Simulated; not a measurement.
**Cl_O (+1) in a 72-atom cell of SiO2 (P3_221)**

Aim: the structure, spin and electronic states of Cl_O in SiO2 (P3_221) with charge +1. The model is a cell of 72 host atoms with 1 O taken out and 1 Cl put in.

Main program and level: unnamed code; plane-wave PAW DFT, PBEsol; relaxation and single points of a defect supercell at fixed charge in a uniform background.

## 1. The structure

The cell holds 72 atoms: 24 Si, 47 O and 1 Cl. Cell: a = 9.896 Å, b = 9.896 Å, c = 10.882 Å, α = 90.0°, β = 90.0°, γ = 120.0°. It derives from SiO2 (space group P3_221). Nearest the centre at fractional (0.294, 0.427, 0.441): Cl5 at 0.00 Å, Si11 at 1.62 Å, Si21 at 1.62 Å, O17 at 2.63 Å, O25 at 2.64 Å, O7 at 2.64 Å, O27 at 2.65 Å, O15 at 2.67 Å. The cell carries charge +1.

Coordinates:

```xyz
72
Lattice="9.8960 0.0000 0.0000 -4.9480 8.5702 0.0000 0.0000 0.0000 10.8825" Properties=species:S:1:pos:R:3 pbc="T T T"
Si   -1.1637    2.0156    1.8137
Si    1.3103    2.2695    0.0000
Si    2.3274    0.0000    3.6275
O    -1.0931    3.1412    2.9807
Cl    0.7930    3.6611    4.7945
O     0.3002    1.7678    1.1670
O     1.3809    1.1438    4.2742
O     2.7742    2.5173    0.6467
O     3.2670    0.6239    2.4605
Si   -1.1637    2.0156    7.2550
Si    1.3103    2.2695    5.4412
Si    2.3274    0.0000    9.0687
O    -1.0931    3.1412    8.4220
O     0.7930    3.6611   10.2357
O     0.3002    1.7678    6.6082
O     1.3809    1.1438    9.7155
O     2.7742    2.5173    6.0880
O     3.2670    0.6239    7.9017
Si   -3.6377    6.3007    1.8137
Si   -1.1637    6.5546    0.0000
Si   -0.1466    4.2851    3.6275
O    -3.5671    7.4263    2.9807
O    -1.6810    7.9462    4.7945
O    -2.1738    6.0529    1.1670
O    -1.0931    5.4289    4.2742
O     0.3002    6.8024    0.6467
O     0.7930    4.9090    2.4605
Si   -3.6377    6.3007    7.2550
Si   -1.1637    6.5546    5.4412
Si   -0.1466    4.2851    9.0687
O    -3.5671    7.4263    8.4220
O    -1.6810    7.9462   10.2357
O    -2.1738    6.0529    6.6082
O    -1.0931    5.4289    9.7155
O     0.3002    6.8024    6.0880
O     0.7930    4.9090    7.9017
Si    3.7843    2.0156    1.8137
Si    6.2583    2.2695    0.0000
Si    7.2754    0.0000    3.6275
O     3.8549    3.1412    2.9807
O     5.7410    3.6611    4.7945
O     5.2481    1.7678    1.1670
O     6.3288    1.1438    4.2742
O     7.7221    2.5173    0.6467
O     8.2149    0.6239    2.4605
Si    3.7843    2.0156    7.2550
Si    6.2583    2.2695    5.4412
Si    7.2754    0.0000    9.0687
O     3.8549    3.1412    8.4220
O     5.7410    3.6611   10.2357
O     5.2481    1.7678    6.6082
O     6.3288    1.1438    9.7155
O     7.7221    2.5173    6.0880
O     8.2149    0.6239    7.9017
Si    1.3103    6.3007    1.8137
Si    3.7843    6.5546    0.0000
Si    4.8014    4.2851    3.6275
O     1.3809    7.4263    2.9807
O     3.2670    7.9462    4.7945
O     2.7742    6.0529    1.1670
O     3.8549    5.4289    4.2742
O     5.2481    6.8024    0.6467
O     5.7410    4.9090    2.4605
Si    1.3103    6.3007    7.2550
Si    3.7843    6.5546    5.4412
Si    4.8014    4.2851    9.0687
O     1.3809    7.4263    8.4220
O     3.2670    7.9462   10.2357
O     2.7742    6.0529    6.6082
O     3.8549    5.4289    9.7155
O     5.2481    6.8024    6.0880
O     5.7410    4.9090    7.9017
```

Known beforehand: the electronic dielectric constant, (2.49, 2.49, 2.52), and the static one, (4.62, 4.62, 4.85), computed on the host (DFPT, PBEsol).

The cell's shortest repeat is 9.9 Å.

## 2. Relaxing the atoms, PBEsol

Each atom starts 0.05 Å or so off its site in a random direction. Forces are taken at one point at (¼, ¼, ¼). The cell holds 1 electron fewer than the neutral one, with a uniform background that keeps it neutral on the whole.

qp1.relax/input.yaml reads:

```yaml
crystal:
  lattice:
    - [4.94798667, 0.0, 0.0]
    - [-2.47399333, 4.28508215, 0.0]
    - [0.0, 0.0, 5.44123921]
  atoms:
    - { symbol: Si, position: [0.0, 0.47037431, 0.33333333] }
    - { symbol: Si, position: [0.52962569, 0.52962569, 0.0] }
    - { symbol: Si, position: [0.47037431, 0.0, 0.66666667] }
    - { symbol: O, position: [0.1456078, 0.73306497, 0.54780649] }
    - { symbol: O, position: [0.58745717, 0.8543922, 0.88113982] }
    - { symbol: O, position: [0.26693503, 0.41254283, 0.21447315] }
    - { symbol: O, position: [0.41254283, 0.26693503, 0.78552685] }
    - { symbol: O, position: [0.8543922, 0.58745717, 0.11886018] }
    - { symbol: O, position: [0.73306497, 0.1456078, 0.45219351] }
  supercell: [2, 2, 2]
  defects: [{ substitution: { at: 4, symbol: Cl } }]
total_charge: 1
basis:
  ecutwfc: 420
  xc_grid: 2
hamiltonian:
  xc: pbesol
kpoints:
  mp_grid: { grid: [1, 1, 1], shift: [0.25, 0.25, 0.25] }
scf:
  occupations: { method: fixed }
  max_iter: 60
output:
  forces: true
  charged_corrections: { epsilon: [2.49, 2.49, 2.52], static_epsilon: [4.62, 4.62, 4.85] }
relax:
  f_tol: 0.02
  max_steps: 80
  random_displacement: { amplitude: 0.05, seed: 6291 }
checkpoint:
  write: "../qp1.relax.run"
  compress: false
  write_wavefunctions: true
  write_every: 100000
```

Command:

```console
dft run input.yaml --threads 8 --pin off --max-ram 22609MiB --backend cpu --events-out ev --progress --plain --runs-dir out
```

Numbers of over 12 decimals in the logs are rounded to 6 here.

What it wrote:

```text
[... repeated set-up lines and file paths are left out, and long positions are rounded to six places ...]
Engine: dft, aarch64-unknown-linux-gnu
Pseudopotentials: kind: paw
Pseudopotential: Si, paw, valence charge 4, recommended cutoff 420 eV (normal), Si.paw
Pseudopotential: O, paw, valence charge 6, recommended cutoff 420 eV (normal), O.paw
Pseudopotential: Cl, paw, valence charge 7, recommended cutoff 420 eV (normal), Cl.paw
Functional definition: PBEsol
  exchange = pbesol_x
  correlation = pbesol_c
Crystal: 72 atoms, lattice volume = 922.944 Å³
Basis set: ecut = 420 eV, 18049 PW (Γ), exchange–correlation on 144×144×150 points (8 copies of the dense FFT grid, shifted against one another)
Bands: 264, of which v1, the nominal top of the filled ones, is band 192 counted from 1 (191 counted from 0)
Symmetry: 1 space group operations
k-points: 1
Non-local potential: Si, projectors of the file, l = 0: 2, l = 1: 2, l = 2: 2
Non-local potential: O, projectors of the file, l = 0: 2, l = 1: 2, l = 2: 1
Non-local potential: Cl, projectors of the file, l = 0: 2, l = 1: 2, l = 2: 2
PAW form: soft (Blöchl's): semilocal exchange-correlation on the pseudo side does not see the compensation charge
PAW frozen core: Si, regenerated for the run's functional, and the local potential with it (the file was generated under x = pbe(κ = 0.804, μ = 0.219515), c = pbe(β = 0.066725))
PAW frozen core: O, regenerated for the run's functional, and the local potential with it (the file was generated under x = pbe(κ = 0.804, μ = 0.219515), c = pbe(β = 0.066725))
PAW frozen core: Cl, regenerated for the run's functional, and the local potential with it (the file was generated under x = pbe(κ = 0.804, μ = 0.219515), c = pbe(β = 0.066725))
PAW one-centre angular grid: Si, 110 points (default); XC on 64 Gauss nodes
PAW one-centre angular grid: O, 110 points (default); XC on 64 Gauss nodes
PAW one-centre angular grid: Cl, 110 points (default); XC on 64 Gauss nodes
Initial density: superposition of atomic densities (neutral atoms scaled as one to the charged cell's electrons: chi_scale 0, normalization atom), corrected by the library's trained network
Initial wavefunctions: pseudopotential atomic-orbital guess
Functional: x = pbesol(κ = 0.804, μ = 0.123457), c = pbesol(β = 0.046)
SCF iter   1: F=—  HF=-42411.773191 eV  |F-HF|=—  |Δ(HF+E_count)|=         —  Δρ=7.16e-3  dr2=4.25e-1  ethr=1.77e-3  ⟨swp⟩=7.0  Hψ=1012  notcnv=0  defer=70
preconditioner: auto → Resta (q_TF=auto, 2.357 Å⁻¹)  ε∞=3.1  [insulator: Δε(μ)=4.881 eV  Ē_g=16.534 eV  n_scr=212 (ndim 8)  ℏωp=24.0 eV  f_vac=0.110  ε∞_Penn≈3.1]
SCF iter   2: F=—  HF=-42411.649028 eV  |F-HF|=—  |Δ(HF+E_count)|=   1.24e-1  Δρ=1.54e-3  dr2=3.95e-2  ethr=1.11e-4  ⟨swp⟩=3.0  Hψ=419  notcnv=0  defer=70
SCF iter   3: F=—  HF=-42411.640719 eV  |F-HF|=—  |Δ(HF+E_count)|=   8.31e-3  Δρ=8.06e-4  dr2=1.20e-2  ethr=1.03e-5  ⟨swp⟩=4.0  Hψ=394  notcnv=0  defer=70
SCF iter   4: F=—  HF=-42411.637235 eV  |F-HF|=—  |Δ(HF+E_count)|=   3.48e-3  Δρ=3.25e-4  dr2=8.48e-4  ethr=3.13e-6  ⟨swp⟩=4.0  Hψ=393  notcnv=0  defer=70
SCF iter   5: F=—  HF=-42411.635952 eV  |F-HF|=—  |Δ(HF+E_count)|=   1.28e-3  Δρ=1.70e-4  dr2=2.22e-4  ethr=2.21e-7  ⟨swp⟩=2.0  Hψ=457  notcnv=0  defer=70
SCF iter   6: F=-42411.635932 eV  HF=-42411.635926 eV  |F-HF|=6.07e-6  |Δ(HF+E_count)|=   2.63e-5  Δρ=3.33e-5  dr2=9.29e-6  ethr=2.60e-9  ⟨swp⟩=4.0  Hψ=1044  notcnv=0
SCF 1 converged in 6 iterations: F = -42411.635932 eV  dr2 = 9.29e-6
  greatest PAW one-centre occupation: 0.945 electrons in one spin orbital (limit 2), on the Cl atom at site 4 (counted from 0), in its partial waves of l = 0
relax step   1: F+E_penalty+E_count = -42411.63593176 eV  Δ(F+E_penalty+E_count) = +0.000e0 eV  max|allowed force component| = 1.935e1 eV/Å  Δτ_max = 0.0000 Å  (6 SCF iters, dr2 threshold 1.00e-5 eV, accepted)
[... the SCF cycles and remarks between the steps are left out from here to the last step ...]
relax step   2: F+E_penalty+E_count = -42419.34618491 eV  Δ(F+E_penalty+E_count) = -7.710e0 eV  max|allowed force component| = 6.894e0 eV/Å  Δτ_max = 0.1974 Å  (7 SCF iters, dr2 threshold 1.00e-4 eV, accepted)
relax step   3: F+E_penalty+E_count = -42421.98917869 eV  Δ(F+E_penalty+E_count) = -2.643e0 eV  max|allowed force component| = 1.741e0 eV/Å  Δτ_max = 0.1949 Å  (6 SCF iters, dr2 threshold 1.00e-4 eV, accepted)
relax step   4: F+E_penalty+E_count = -42422.51097121 eV  Δ(F+E_penalty+E_count) = -5.218e-1 eV  max|allowed force component| = 5.371e-1 eV/Å  Δτ_max = 0.2000 Å  (5 SCF iters, dr2 threshold 1.00e-4 eV, accepted)
relax step   5: F+E_penalty+E_count = -42422.57335188 eV  Δ(F+E_penalty+E_count) = -6.238e-2 eV  max|allowed force component| = 2.825e-1 eV/Å  Δτ_max = 0.2000 Å  (7 SCF iters, dr2 threshold 1.84e-5 eV, accepted)
relax step   6: F+E_penalty+E_count = -42422.61057054 eV  Δ(F+E_penalty+E_count) = -3.722e-2 eV  max|allowed force component| = 9.208e-2 eV/Å  Δτ_max = 0.0760 Å  (6 SCF iters, dr2 threshold 7.59e-6 eV, accepted)
relax step   7: F+E_penalty+E_count = -42422.61443158 eV  Δ(F+E_penalty+E_count) = -3.861e-3 eV  max|allowed force component| = 2.313e-2 eV/Å  Δτ_max = 0.0283 Å  (6 SCF iters, dr2 threshold 9.01e-7 eV, accepted)
SCF iter   1: F=—  HF=-42422.617493 eV  |F-HF|=—  |Δ(HF+E_count)|=         —  Δρ=8.66e-4  dr2=4.20e-3  ethr=1.11e-5  ⟨swp⟩=6.0  Hψ=526  notcnv=0  defer=70
SCF iter   2: F=—  HF=-42422.616516 eV  |F-HF|=—  |Δ(HF+E_count)|=   9.78e-4  Δρ=4.67e-4  dr2=1.23e-3  ethr=1.09e-6  ⟨swp⟩=1.0  Hψ=272  notcnv=0  defer=70
SCF iter   3: F=—  HF=-42422.616200 eV  |F-HF|=—  |Δ(HF+E_count)|=   3.15e-4  Δρ=1.04e-4  dr2=6.48e-5  ethr=3.21e-7  ⟨swp⟩=2.0  Hψ=352  notcnv=0  defer=70
SCF iter   4: F=—  HF=-42422.615160 eV  |F-HF|=—  |Δ(HF+E_count)|=   1.04e-3  Δρ=3.28e-5  dr2=5.60e-6  ethr=1.69e-8  ⟨swp⟩=2.0  Hψ=390  notcnv=0  defer=66
SCF iter   5: F=—  HF=-42422.615162 eV  |F-HF|=—  |Δ(HF+E_count)|=   2.11e-6  Δρ=8.50e-6  dr2=6.60e-7  ethr=1.46e-9  ⟨swp⟩=2.0  Hψ=333  notcnv=0  defer=66
SCF iter   6: F=—  HF=-42422.615162 eV  |F-HF|=—  |Δ(HF+E_count)|=   1.20e-7  Δρ=3.75e-6  dr2=1.16e-7  ethr=2.60e-11  ⟨swp⟩=4.0  Hψ=797  notcnv=0
SCF iter   7: F=-42422.615162 eV  HF=-42422.615162 eV  |F-HF|=4.35e-9  |Δ(HF+E_count)|=   4.49e-8  Δρ=1.60e-6  dr2=1.96e-8  ethr=2.60e-11  ⟨swp⟩=4.0  Hψ=791  notcnv=0
SCF 8 converged in 7 iterations: F = -42422.615162 eV  dr2 = 1.96e-8
relax step   8: F+E_penalty+E_count = -42422.61516207 eV  Δ(F+E_penalty+E_count) = -7.305e-4 eV  max|allowed force component| = 1.046e-2 eV/Å  Δτ_max = 0.0163 Å  (7 SCF iters, accepted)
NSCF: frozen V_eff on 1 k-points
the band table was solved once a step of the walk had ended and its energy, with any forces and stress, was formed, with the checks that follow a solve (1417 applications of the Hamiltonian). They found nothing against the state; [...]
SCF converged after 7 iterations
Free energy (F): -42422.615162 eV
Harris-Foulkes:  -42422.615162 eV  (|F-HF|=4.35e-9)
Internal energy: -42422.615162 eV  (E = F + TS)
E sigma→0 (E₀):  -42422.615162 eV
Fermi energy:    2.430182 eV
--- Per-component energies (eV) ---
  E_band       = -1666.701641
  E_kinetic    = 9589.211517
  E_local      = -23291.486021  (includes V_loc(G=0)·N_el)
  E_nonlocal   = 2881.173991
  E_hartree    = 8306.089466
  E_xc         = -4860.483793
  E_vxc        = -5663.314389  (∫ρ·V_xc dr)
  E_paw        = -19827.796122  (= ΣΔE_a)
  E_vpaw       = -1794.592417  (= ΣTr[D̂ρ^β])
  E_aug_tail   = 0.121787  (compensation charges beyond the density's cutoff)
  E_ewald      = -15221.940408
  E_core_change = 2.494420  (= ΣΔE_core)
  E_smearing   = -0.000000  (= −TS)
  E_closure    = -0.000000  (closes the sum)
  E_deformation_potential = 11.826056  (in the stress; not in F)
  Σ components = -42422.615162   (vs F -42422.615162, Δ=0.00e0)
--- Forces (eV/Å), atoms counted from 1 ---
  atom   1  Si    -0.00106205    -0.00464976    -0.00301083
  atom   2  Si     0.00028931     0.00076856    -0.00161445
  [... 1 atom left out ...]
  atom   4  O     -0.00325203     0.00093617    -0.00091104
  atom   5  Cl    -0.00064112     0.01045617    -0.00231353
  [... 1 atom left out ...]
  atom   7  O      0.00242878    -0.00569791    -0.00004244
  [... 3 atoms left out ...]
  atom  11  Si    -0.00358357    -0.00325832     0.00291362
  [... 3 atoms left out ...]
  atom  15  O      0.00500300     0.00243830    -0.00315846
  [... 1 atom left out ...]
  atom  17  O     -0.00675828    -0.00440525     0.00028777
  [... 3 atoms left out ...]
  atom  21  Si    -0.00626133    -0.00263946     0.00649606
  [... 3 atoms left out ...]
  atom  25  O      0.00187205    -0.00528451    -0.00013431
  [... 1 atom left out ...]
  atom  27  O     -0.00011202     0.00434326    -0.00938180
  [... 8 atoms left out ...]
  atom  36  O      0.00100578     0.00011960     0.00079835
  [... 36 atoms left out ...]
  max |Σ_I F_I| component: 1.06e-5 eV/Å
--- Charged-cell corrections in eV (Makov–Payne, q = +1.000 e, ε = [4.620, 4.620, 4.850]) ---
  F (periodic)     = -42422.615162  (uncorrected; the corrections below are reported, never added to it)
  E_corr1          = +0.447357  (monopole, q²α_M/2ε̄L, of the cell on which ε is isotropic)
  F Makov-Payne    = -42422.167805  (F + E_corr1; no measured alignment; for a localised charge, not one spread in a band: unchecked)
  no potential alignment in this run, which stands beside a crystal: run the host's input off dft write-host-input, and read the two finished runs by dft place-levels (neither reads a slab, a wire or a sheet, whose cell leaves a vacuum)
--- Band table (eV) ---
  k-point 0: bands = ["-16.7810", "-16.6800", "-16.5248", "-16.4441", [... 256 left out ...] "14.0214", "14.0784", "14.1223", "14.1464"]
--- Relaxed structure (8 steps of the walk, 8 accepted, 0 SCFs on fresh bases) ---
  F+E_penalty+E_count = -42422.61516207 eV   max|allowed force component| = 1.046e-2 eV/Å
  atoms:
    - { symbol: Si, position: [-0.001212, 0.231726, 0.163924] }
    - { symbol: Si, position: [0.268459, 0.271203, -0.001725] }
    [... 1 atom left out ...]
    - { symbol: O, position: [0.070119, 0.361138, 0.276593] }
    - { symbol: Cl, position: [0.354529, 0.468378, 0.447356] }
    [... 1 atom left out ...]
    - { symbol: O, position: [0.196661, 0.127627, 0.390596] }
    [... 3 atoms left out ...]
    - { symbol: Si, position: [0.260479, 0.233069, 0.511095] }
    [... 3 atoms left out ...]
    - { symbol: O, position: [0.133302, 0.203301, 0.612275] }
    [... 1 atom left out ...]
    - { symbol: O, position: [0.422550, 0.260309, 0.562787] }
    [... 3 atoms left out ...]
    - { symbol: Si, position: [0.223188, 0.519203, 0.312146] }
    [... 3 atoms left out ...]
    - { symbol: O, position: [0.196629, 0.640122, 0.389959] }
    [... 1 atom left out ...]
    - { symbol: O, position: [0.353664, 0.583918, 0.208023] }
    [... 8 atoms left out ...]
    - { symbol: O, position: [0.367640, 0.576728, 0.725215] }
    [... 36 atoms left out ...]
```

Run time: 50 s. Hardware: 8 threads of Arm Neoverse V2, shared host; peak memory 1.6 GiB.

Relaxation path:

```
step  energy less that of the first step (eV)  largest force component (eV/Å)
   1                                   0.0000                         19.3522
   2                                  -7.7103                          6.8941
   3                                 -10.3532                          1.7411
   4                                 -10.8750                          0.5371
   5                                 -10.9374                          0.2825
   6                                 -10.9746                          0.0921
   7                                 -10.9785                          0.0231
   8                                 -10.9792                          0.0105
```

The atoms that moved most (Å, from the sites as typed, ahead of the random displacement, the mean shift of all atoms taken out):

```
atom      dx      dy      dz  length
 Cl5   0.394   0.348   0.074   0.531
Si21  -0.218   0.159  -0.230   0.355
Si11   0.110  -0.277   0.121   0.322
 O17   0.115  -0.292   0.037   0.316
 O27  -0.186   0.090  -0.196   0.285
 O32  -0.183  -0.005   0.142   0.231
 O18   0.135  -0.104   0.136   0.218
Si46   0.141  -0.135   0.092   0.216
```

The largest force component ends at 0.0105 eV/Å, within the tolerance of 0.02 eV/Å. The energy fell by 10.98 eV, counted from the randomly displaced start.

Neighbours of Cl5 at the end:

```
atom  distance (Å)
Si11         2.145
Si21         2.182
 O17         2.767
 O27         2.846
 O25         2.894
  O7         2.987
 O15         3.025
  O4         3.085
 O61         3.091
 O69         3.123
```

(Continued in part 2 of 2.)

[Logs are printed without paths, hosts, clocks, repeated set-up lines and the standing remarks that a program may print on its own settings, such as how far it seeks lower states.]

[Hosts, paths, dates, database ids (printed as entryN), source tags and the programs' standing remarks are cut or masked in the printed files.]

[A defect's name tells the site on which it was built; relaxed atoms can leave that site.]

[For some hosts the program warned that the k-mesh of the response run may be too coarse for force constants and the static dielectric constant; such warnings are not shown here.]
